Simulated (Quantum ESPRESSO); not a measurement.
# CaO (Lime): converging a phonon run, part 3 of 4

Aim: how the phonons of CaO (Lime) move with one setting, and at what cost.

Quantum ESPRESSO 7.5; DFT LDA, scalar-relativistic, plane waves, PseudoDojo norm-conserving pseudopotentials.

So far. Step 6 (Modes with the sum rule): The rule moves no optical mode by more than 0.1 cm⁻¹. Step 7 (Modes along a direction of q (1 0 0)): The field moves one mode, from 291 to 571 cm⁻¹; the others stay. The relaxed cell has a = 4.704 Å (conventional setting).

**11. Zone-centre response, k mesh 6×6×6**

It starts from a fresh copy of the ground state of step 10.

Input file ph.in:

```
phonons
&INPUTPH
  prefix = 'x'
  outdir = './tmp'
  fildyn = 's.dyn'
  tr2_ph = 1.0d-18
  epsil  = .true.
/
0.000000000000 0.000000000000 0.000000000000
```

Started as:

```console
> OMP_NUM_THREADS=1 mpirun -n 4 ph.x -nk 4 -in ph.in > ph.out
```

Log:

```text
[banners, grids, parts of the stress and lines that vanish by symmetry left out]
[banner, memory and clock lines left out]
Program PHONON v.7.5

[...]
Exchange-correlation= PW
                           (   1   4   0   0   0   0   0)
[...]
kinetic-energy cut-off    =      92.0000  Ry
     charge density cut-off    =     368.0000  Ry
     convergence threshold     =      1.0E-18
[...]
Exchange-correlation= PW
                           (   1   4   0   0   0   0   0)
[...]
q = (   0.0000000   0.0000000   0.0000000 )
     49 Sym.Ops. (with q -> -q+G )
     G cutoff =  736.6205  (  20875 G-vectors)     FFT grid: ( 40, 40, 40)
     number of k points=    16
[...]
Mode symmetry, O_h (m-3m)  point group:
[...]
Dielectric constant
[...]
End of electric fields calculation
          Dielectric constant in cartesian axis
          (       3.883469491      -0.000000000      -0.000000000 )
[...]
Ey  (       -0.00000        2.38180       -0.00000 )
      Ez  (       -0.00000       -0.00000        2.38180 )
           atom    2  O     Mean Z*:       -2.38431
      Ex  (       -2.38431        0.00000       -0.00000 )
      Ey  (        0.00000       -2.38431        0.00000 )
      Ez  (       -0.00000        0.00000       -2.38431 )
          Effective charges Sum: Mean:       -0.00251
[...]
Effective charges (d Force / dE) in cartesian axis with asr applied:
           atom    1  Ca    Mean Z*:        2.38305
[...]
atom    2  O     Mean Z*:       -2.38305
[...]
q = (    0.000000000   0.000000000   0.000000000 )
[...]
freq (    1) =       0.030013 [THz] =       1.001126 [cm-1]
     freq (    2) =       0.030013 [THz] =       1.001126 [cm-1]
     freq (    3) =       0.030013 [THz] =       1.001126 [cm-1]
     freq (    4) =       8.711591 [THz] =     290.587392 [cm-1]
     freq (    5) =       8.711591 [THz] =     290.587392 [cm-1]
     freq (    6) =       8.711591 [THz] =     290.587392 [cm-1]
[...]
Mode symmetry, O_h (m-3m)  point group:
     freq (   1-   3) =          1.0  [cm-1]   --> T_1u G_15  G_4- I
     freq (   4-   6) =        290.6  [cm-1]   --> T_1u G_15  G_4- I
```

Wall time 47 s (4 MPI ranks of Arm Neoverse V1, shared host).

**12. Linear response at Γ, k mesh 8×8×8**

It starts from a fresh copy of the ground state of step 4.

ph.in is that of step 11.

Log:

```text
[banners, grids, parts of the stress and lines that vanish by symmetry left out]
[banner, memory and clock lines left out]
Program PHONON v.7.5

[...]
Exchange-correlation= PW
                           (   1   4   0   0   0   0   0)
[...]
kinetic-energy cut-off    =      92.0000  Ry
     charge density cut-off    =     368.0000  Ry
     convergence threshold     =      1.0E-18
[...]
Exchange-correlation= PW
                           (   1   4   0   0   0   0   0)
[...]
q = (   0.0000000   0.0000000   0.0000000 )
     49 Sym.Ops. (with q -> -q+G )
     G cutoff =  736.6205  (  20875 G-vectors)     FFT grid: ( 40, 40, 40)
     number of k points=    29
[...]
Mode symmetry, O_h (m-3m)  point group:
[...]
Dielectric constant
[...]
End of electric fields calculation
          Dielectric constant in cartesian axis
          (       3.869324157       0.000000000      -0.000000000 )
[...]
Ey  (        0.00000        2.37861        0.00000 )
      Ez  (       -0.00000        0.00000        2.37861 )
           atom    2  O     Mean Z*:       -2.37846
      Ex  (       -2.37846        0.00000        0.00000 )
      Ey  (        0.00000       -2.37846       -0.00000 )
      Ez  (        0.00000       -0.00000       -2.37846 )
          Effective charges Sum: Mean:        0.00015
[...]
Effective charges (d Force / dE) in cartesian axis with asr applied:
           atom    1  Ca    Mean Z*:        2.37854
[...]
atom    2  O     Mean Z*:       -2.37854
[...]
q = (    0.000000000   0.000000000   0.000000000 )
[...]
freq (    1) =      -0.022759 [THz] =      -0.759154 [cm-1]
     freq (    2) =      -0.022759 [THz] =      -0.759154 [cm-1]
     freq (    3) =      -0.022759 [THz] =      -0.759154 [cm-1]
     freq (    4) =       8.720229 [THz] =     290.875522 [cm-1]
     freq (    5) =       8.720229 [THz] =     290.875522 [cm-1]
     freq (    6) =       8.720229 [THz] =     290.875522 [cm-1]
[...]
Mode symmetry, O_h (m-3m)  point group:
     freq (   1-   3) =         -0.8  [cm-1]   --> T_1u G_15  G_4- I
     freq (   4-   6) =        290.9  [cm-1]   --> T_1u G_15  G_4- I
```

It took 85 s on 4 MPI ranks; 5.7 min of CPU time.

The highest optical mode without the LO-TO term lies at 290.9 cm⁻¹, +0.3 from the run before.

**13. Ground state, k mesh 10×10×10**

Input file scf.in:

```
&CONTROL
  calculation = 'scf'
  prefix      = 'x'
  outdir      = './tmp'
  pseudo_dir  = './pseudo'
  tprnfor     = .true.
  tstress     = .true.
/
&SYSTEM
  ibrav       = 2
  celldm(1)   = 8.8895108
  nat         = 2
  ntyp        = 2
  ecutwfc     = 92.0
  occupations = 'fixed'
  nbnd        = 10
/
&ELECTRONS
  conv_thr         = 1.0d-12
  mixing_beta      = 0.7
  electron_maxstep = 100
/
ATOMIC_SPECIES
 Ca     40.0780  Ca.upf
 O      15.9990  O.upf
ATOMIC_POSITIONS crystal
 Ca     0.000000000   0.000000000   0.000000000
 O      0.500000000   0.500000000   0.500000000
K_POINTS automatic
 10 10 10 0 0 0
```

Started as:

```console
> OMP_NUM_THREADS=1 mpirun -n 4 pw.x -nk 4 -in scf.in > scf.out
```

Log:

```text
[banners, grids, parts of the stress and lines that vanish by symmetry left out]
[banner, memory and clock lines left out]
Program PWSCF v.7.5

[...]
kinetic-energy cutoff     =      92.0000  Ry
     charge density cutoff     =     368.0000  Ry
     scf convergence threshold =      1.0E-12
[...]
Exchange-correlation= SLA  PW   NOGX NOGC
                           (   1   4   0   0   0   0   0)
[...]
48 Sym. Ops., with inversion, found
[...]
number of k points=    47
[...]
End of self-consistent calculation
[...]
highest occupied, lowest unoccupied level (ev):     8.1262   11.5807
!    total energy              =    -110.66730324 Ry
[...]
convergence has been achieved in  17 iterations
[...]
atom    1 type  1   force =     0.00000000    0.00000000   -0.00000000
     atom    2 type  2   force =    -0.00000000   -0.00000000   -0.00000000
     Total force =     0.000000     Total SCF correction =     0.000000
[...]
total   stress  (Ry/bohr**3)                   (kbar)     P=       -0.01
[...]
XML data file, charge density, pseudopotentials, collected wavefunctions
```

Wall time 11 s (4 MPI ranks).

**14. Zone-centre response, k mesh 10×10×10**

It starts from a fresh copy of the ground state of step 13.

ph.in is that of step 12.

Started as:

```console
> OMP_NUM_THREADS=1 mpirun -n 4 ph.x -nk 4 -in ph.in > ph.out
```

Log:

```text
[banners, grids, parts of the stress and lines that vanish by symmetry left out]
[banner, memory and clock lines left out]
Program PHONON v.7.5

[...]
Exchange-correlation= PW
                           (   1   4   0   0   0   0   0)
[...]
kinetic-energy cut-off    =      92.0000  Ry
     charge density cut-off    =     368.0000  Ry
     convergence threshold     =      1.0E-18
[...]
Exchange-correlation= PW
                           (   1   4   0   0   0   0   0)
[...]
q = (   0.0000000   0.0000000   0.0000000 )
     49 Sym.Ops. (with q -> -q+G )
     G cutoff =  736.6205  (  20875 G-vectors)     FFT grid: ( 40, 40, 40)
     number of k points=    47
[...]
Mode symmetry, O_h (m-3m)  point group:
[...]
Dielectric constant
[...]
End of electric fields calculation
          Dielectric constant in cartesian axis
          (       3.868164073      -0.000000000      -0.000000000 )
[...]
Ey  (        0.00000        2.37830        0.00000 )
      Ez  (       -0.00000       -0.00000        2.37830 )
           atom    2  O     Mean Z*:       -2.37809
      Ex  (       -2.37809       -0.00000       -0.00000 )
      Ey  (       -0.00000       -2.37809        0.00000 )
      Ez  (        0.00000        0.00000       -2.37809 )
          Effective charges Sum: Mean:        0.00020
[...]
Effective charges (d Force / dE) in cartesian axis with asr applied:
           atom    1  Ca    Mean Z*:        2.37819
[...]
atom    2  O     Mean Z*:       -2.37819
[...]
q = (    0.000000000   0.000000000   0.000000000 )
[...]
freq (    1) =      -0.029623 [THz] =      -0.988105 [cm-1]
     freq (    2) =      -0.029623 [THz] =      -0.988105 [cm-1]
     freq (    3) =      -0.029623 [THz] =      -0.988105 [cm-1]
     freq (    4) =       8.720751 [THz] =     290.892940 [cm-1]
     freq (    5) =       8.720751 [THz] =     290.892940 [cm-1]
     freq (    6) =       8.720751 [THz] =     290.892940 [cm-1]
[...]
Mode symmetry, O_h (m-3m)  point group:
     freq (   1-   3) =         -1.0  [cm-1]   --> T_1u G_15  G_4- I
     freq (   4-   6) =        290.9  [cm-1]   --> T_1u G_15  G_4- I
```

It took 2.2 min on 4 MPI ranks; 8.6 min of CPU time.

The highest optical mode without the LO-TO term lies at 290.9 cm⁻¹, +0.0 from the run before.

**15. Self-consistent run for the response, k mesh 12×12×12**

Edit scf.in of step 13 so:

```diff
@@ -29,2 +29,2 @@
 K_POINTS automatic
- 10 10 10 0 0 0
+ 12 12 12 0 0 0
```

Started as:

```console
> OMP_NUM_THREADS=1 mpirun -n 4 pw.x -nk 4 -in scf.in > scf.out
```

Log:

```text
[banners, grids, parts of the stress and lines that vanish by symmetry left out]
[banner, memory and clock lines left out]
Program PWSCF v.7.5

[...]
kinetic-energy cutoff     =      92.0000  Ry
     charge density cutoff     =     368.0000  Ry
     scf convergence threshold =      1.0E-12
[...]
Exchange-correlation= SLA  PW   NOGX NOGC
                           (   1   4   0   0   0   0   0)
[...]
48 Sym. Ops., with inversion, found
[...]
number of k points=    72
[...]
End of self-consistent calculation
[...]
highest occupied, lowest unoccupied level (ev):     8.1262   11.5807
!    total energy              =    -110.66730328 Ry
[...]
convergence has been achieved in  19 iterations
[...]
atom    1 type  1   force =     0.00000000    0.00000000    0.00000000
     atom    2 type  2   force =     0.00000000    0.00000000   -0.00000000
     Total force =     0.000000     Total SCF correction =     0.000000
[...]
total   stress  (Ry/bohr**3)                   (kbar)     P=       -0.01
[...]
XML data file, charge density, pseudopotentials, collected wavefunctions
```

Wall time 17 s (4 MPI ranks); 67 s of CPU time.

**16. Linear response at Γ, k mesh 12×12×12**

It starts from a fresh copy of the ground state of step 15.

ph.in is that of step 14.

Started as:

```console
> OMP_NUM_THREADS=1 mpirun -n 4 ph.x -nk 4 -in ph.in > ph.out
```

Log:

```text
[banners, grids, parts of the stress and lines that vanish by symmetry left out]
[banner, memory and clock lines left out]
Program PHONON v.7.5

[...]
Exchange-correlation= PW
                           (   1   4   0   0   0   0   0)
[...]
kinetic-energy cut-off    =      92.0000  Ry
     charge density cut-off    =     368.0000  Ry
     convergence threshold     =      1.0E-18
[...]
Exchange-correlation= PW
                           (   1   4   0   0   0   0   0)
[...]
q = (   0.0000000   0.0000000   0.0000000 )
     49 Sym.Ops. (with q -> -q+G )
     G cutoff =  736.6205  (  20875 G-vectors)     FFT grid: ( 40, 40, 40)
     number of k points=    72
[...]
Mode symmetry, O_h (m-3m)  point group:
[...]
Dielectric constant
[...]
End of electric fields calculation
          Dielectric constant in cartesian axis
          (       3.868246829      -0.000000000      -0.000000000 )
[...]
Ey  (       -0.00000        2.37825        0.00000 )
      Ez  (       -0.00000        0.00000        2.37825 )
           atom    2  O     Mean Z*:       -2.37812
      Ex  (       -2.37812       -0.00000        0.00000 )
      Ey  (       -0.00000       -2.37812        0.00000 )
      Ez  (        0.00000        0.00000       -2.37812 )
          Effective charges Sum: Mean:        0.00013
[...]
Effective charges (d Force / dE) in cartesian axis with asr applied:
           atom    1  Ca    Mean Z*:        2.37818
[...]
atom    2  O     Mean Z*:       -2.37818
[...]
q = (    0.000000000   0.000000000   0.000000000 )
[...]
freq (    1) =       0.037575 [THz] =       1.253381 [cm-1]
     freq (    2) =       0.037575 [THz] =       1.253381 [cm-1]
     freq (    3) =       0.037575 [THz] =       1.253381 [cm-1]
     freq (    4) =       8.721218 [THz] =     290.908504 [cm-1]
     freq (    5) =       8.721218 [THz] =     290.908504 [cm-1]
     freq (    6) =       8.721218 [THz] =     290.908504 [cm-1]
[...]
Mode symmetry, O_h (m-3m)  point group:
     freq (   1-   3) =          1.3  [cm-1]   --> T_1u G_15  G_4- I
     freq (   4-   6) =        290.9  [cm-1]   --> T_1u G_15  G_4- I
```

Run time: 3.2 min. Hardware: 4 MPI ranks; 13 min of CPU time.

The highest optical mode without the LO-TO term lies at 290.9 cm⁻¹, +0.0 from the run before.

**17. Ground state, k mesh 14×14×14**

Edit scf.in of step 15 so:

```diff
@@ -29,2 +29,2 @@
 K_POINTS automatic
- 12 12 12 0 0 0
+ 14 14 14 0 0 0
```

Started as:

```console
> OMP_NUM_THREADS=1 mpirun -n 4 pw.x -nk 4 -in scf.in > scf.out
```

Log:

```text
[banners, grids, parts of the stress and lines that vanish by symmetry left out]
[banner, memory and clock lines left out]
Program PWSCF v.7.5

[...]
kinetic-energy cutoff     =      92.0000  Ry
     charge density cutoff     =     368.0000  Ry
     scf convergence threshold =      1.0E-12
[...]
Exchange-correlation= SLA  PW   NOGX NOGC
                           (   1   4   0   0   0   0   0)
[...]
48 Sym. Ops., with inversion, found
[...]
number of k points=   104
[...]
c_bands:  1 eigenvalues not converged
     c_bands:  1 eigenvalues not converged
[...]
c_bands:  1 eigenvalues not converged
[...]
End of self-consistent calculation
[...]
highest occupied, lowest unoccupied level (ev):     8.1262   11.5807
!    total energy              =    -110.66730328 Ry
[...]
convergence has been achieved in  15 iterations
[...]
atom    1 type  1   force =     0.00000000    0.00000000    0.00000000
     atom    2 type  2   force =     0.00000000    0.00000000   -0.00000000
     Total force =     0.000000     Total SCF correction =     0.000000
[...]
total   stress  (Ry/bohr**3)                   (kbar)     P=       -0.01
[...]
XML data file, charge density, pseudopotentials, collected wavefunctions
```

Wall time 20 s (4 MPI ranks); 80 s of CPU time.

**18. Linear response at Γ, k mesh 14×14×14**

It starts from a fresh copy of the ground state of step 17.

ph.in is that of step 16.

Started as:

```console
> OMP_NUM_THREADS=1 mpirun -n 4 ph.x -nk 4 -in ph.in > ph.out
```

Log:

```text
[banners, grids, parts of the stress and lines that vanish by symmetry left out]
[banner, memory and clock lines left out]
Program PHONON v.7.5

[...]
Exchange-correlation= PW
                           (   1   4   0   0   0   0   0)
[...]
kinetic-energy cut-off    =      92.0000  Ry
     charge density cut-off    =     368.0000  Ry
     convergence threshold     =      1.0E-18
[...]
Exchange-correlation= PW
                           (   1   4   0   0   0   0   0)
[...]
q = (   0.0000000   0.0000000   0.0000000 )
     49 Sym.Ops. (with q -> -q+G )
     G cutoff =  736.6205  (  20875 G-vectors)     FFT grid: ( 40, 40, 40)
     number of k points=   104
[...]
Mode symmetry, O_h (m-3m)  point group:
[...]
Dielectric constant
[...]
End of electric fields calculation
          Dielectric constant in cartesian axis
          (       3.868371344       0.000000000       0.000000000 )
[...]
Ey  (       -0.00000        2.37824        0.00000 )
      Ez  (       -0.00000        0.00000        2.37824 )
           atom    2  O     Mean Z*:       -2.37815
      Ex  (       -2.37815       -0.00000        0.00000 )
      Ey  (       -0.00000       -2.37815        0.00000 )
      Ez  (        0.00000        0.00000       -2.37815 )
          Effective charges Sum: Mean:        0.00009
[...]
Effective charges (d Force / dE) in cartesian axis with asr applied:
           atom    1  Ca    Mean Z*:        2.37819
[...]
atom    2  O     Mean Z*:       -2.37819
[...]
q = (    0.000000000   0.000000000   0.000000000 )
[...]
freq (    1) =       0.031071 [THz] =       1.036402 [cm-1]
     freq (    2) =       0.031071 [THz] =       1.036402 [cm-1]
     freq (    3) =       0.031071 [THz] =       1.036402 [cm-1]
     freq (    4) =       8.721272 [THz] =     290.910334 [cm-1]
     freq (    5) =       8.721272 [THz] =     290.910334 [cm-1]
     freq (    6) =       8.721272 [THz] =     290.910334 [cm-1]
[...]
Mode symmetry, O_h (m-3m)  point group:
     freq (   1-   3) =          1.0  [cm-1]   --> T_1u G_15  G_4- I
     freq (   4-   6) =        290.9  [cm-1]   --> T_1u G_15  G_4- I
```

Wall time 4.7 min (4 MPI ranks).

The highest optical mode without the LO-TO term lies at 290.9 cm⁻¹, +0.0 from the run before.

(Continued in part 4 of 4.)

[Host names and launcher messages were left out of these logs when they were recorded.]

[Logs are printed without paths, hosts, clocks, repeated set-up lines and the standing remarks that a program may print on its own settings, such as how far it seeks lower states.]

[Hosts, paths, dates, database ids (printed as entryN), source tags and the programs' standing remarks are cut or masked in the printed files.]
